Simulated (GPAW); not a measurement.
Consider SnP (I4mm).

```
Sn P
1.0
    -1.91550    1.91550    2.98150
     1.91550   -1.91550    2.98150
     1.91550    1.91550   -2.98150
Sn P
1 1
Direct
  0.00000 0.00000 0.00000
  0.42800 0.42800 0.00000
```

Absorber: atom 1, with 1 P at 2.55 Å and 4 P at 2.74 Å (distorted square pyramidal, site symmetry 4mm). Method: GPAW, LDA, excited-electron core hole (neutral cell), 8-atom cell with 5.4 Å between holes, 5×5×5 k points, dipole transitions, Gaussian full width 8.49 eV.

Question: What does the Sn K edge look like?

Main maxima up to 26 eV above the zero (height): 4.4 eV (1.25). A K edge sees empty p states on the absorber. 

The Sn K spectrum (energy from the lowest empty level; intensity scaled to a mean of 1 over the first 20 eV; polarised curves are means over the symmetry-equivalent atoms):

```
E (eV)  isotropic  ε ⊥ c  ε ∥ c
  -2.0       0.49   0.49   0.48
  -1.4       0.59   0.59   0.58
  -0.8       0.69   0.70   0.68
  -0.2       0.79   0.80   0.78
   0.4       0.89   0.90   0.88
   1.0       0.99   0.99   0.97
   1.6       1.07   1.08   1.05
   2.2       1.14   1.15   1.12
   2.8       1.19   1.20   1.16
   3.4       1.23   1.24   1.19
   4.0       1.24   1.26   1.21
   4.6       1.25   1.27   1.21
   5.2       1.24   1.26   1.19
   5.8       1.22   1.24   1.17
   6.4       1.19   1.21   1.14
   7.0       1.16   1.18   1.11
   7.6       1.12   1.14   1.08
   8.2       1.08   1.10   1.05
   8.8       1.05   1.06   1.02
   9.4       1.02   1.03   1.00
  10.0       0.99   0.99   0.98
  10.6       0.96   0.96   0.96
  11.2       0.94   0.94   0.95
  11.8       0.93   0.92   0.94
  12.4       0.91   0.91   0.92
  13.0       0.90   0.89   0.91
  13.6       0.89   0.88   0.90
  14.2       0.88   0.88   0.89
  14.8       0.87   0.87   0.88
  15.4       0.86   0.87   0.86
  16.0       0.86   0.86   0.85
  16.6       0.85   0.85   0.84
  17.2       0.84   0.84   0.83
  17.8       0.83   0.83   0.82
  18.4       0.82   0.82   0.82
  19.0       0.81   0.80   0.82
  19.6       0.80   0.79   0.82
  20.2       0.79   0.77   0.83
  20.8       0.78   0.75   0.84
  21.4       0.78   0.74   0.86
  22.0       0.77   0.73   0.87
  22.6       0.77   0.72   0.89
  23.2       0.77   0.71   0.90
  23.8       0.78   0.71   0.92
  24.4       0.78   0.71   0.93
  25.0       0.79   0.71   0.93
  25.6       0.79   0.72   0.93
  26.2       0.80   0.73   0.93
  26.8       0.80   0.74   0.91
  27.4       0.80   0.76   0.90
  28.0       0.81   0.77   0.88
  28.6       0.81   0.78   0.86
  29.2       0.81   0.79   0.83
  29.8       0.80   0.80   0.81
  30.4       0.79   0.80   0.78
```

The script folds with a Gaussian, whereas the core hole's own line is a Lorentzian, so the onset is too steep and the first peak too high. The primitive cell holds an odd number of electrons, so a spin-paired run has to come out metallic; that is right for a metal, but some such compounds are magnetic or distorted insulators. The holes are only 5.4 Å apart, so the shape is probably not converged with cell size; no larger cell was run here. The structure is a published determination, not relaxed.

Wall times of the underlying runs (GPAW, LDA, SnP, cutoff 430 eV), all on 4 MPI ranks of Intel Xeon Platinum 8488C (Sapphire Rapids), shared host:

| run | atoms | k-mesh | spectrum's k-mesh | empty bands | core hole | wall time |
| --- | --- | --- | --- | --- | --- | --- |
| SCF | 2 | 9×9×9 | – | – | – | 6.9 s |
| core-level spectrum | 8 | 5×5×5 | 5×5×5 | 107 | XCH | 61 s |

[Banner, clock and machine lines of the logs are left out without a mark of their own.]

[Logs are printed without paths, hosts, clocks, repeated set-up lines and the standing remarks that a program may print on its own settings, such as how far it seeks lower states.]

[Hosts, paths, dates, database ids (printed as entryN), source tags and the programs' standing remarks are cut or masked in the printed files.]

[Lists of maxima count a maximum above −3 eV only where it reaches 4 % of the highest in the window and stands out from its surroundings by 2 % of it (1.5 % where it reaches 55 %); shoulders and weaker maxima are passed over, and of the rest the first, up to two pre-edge ones and the few strongest are named.]
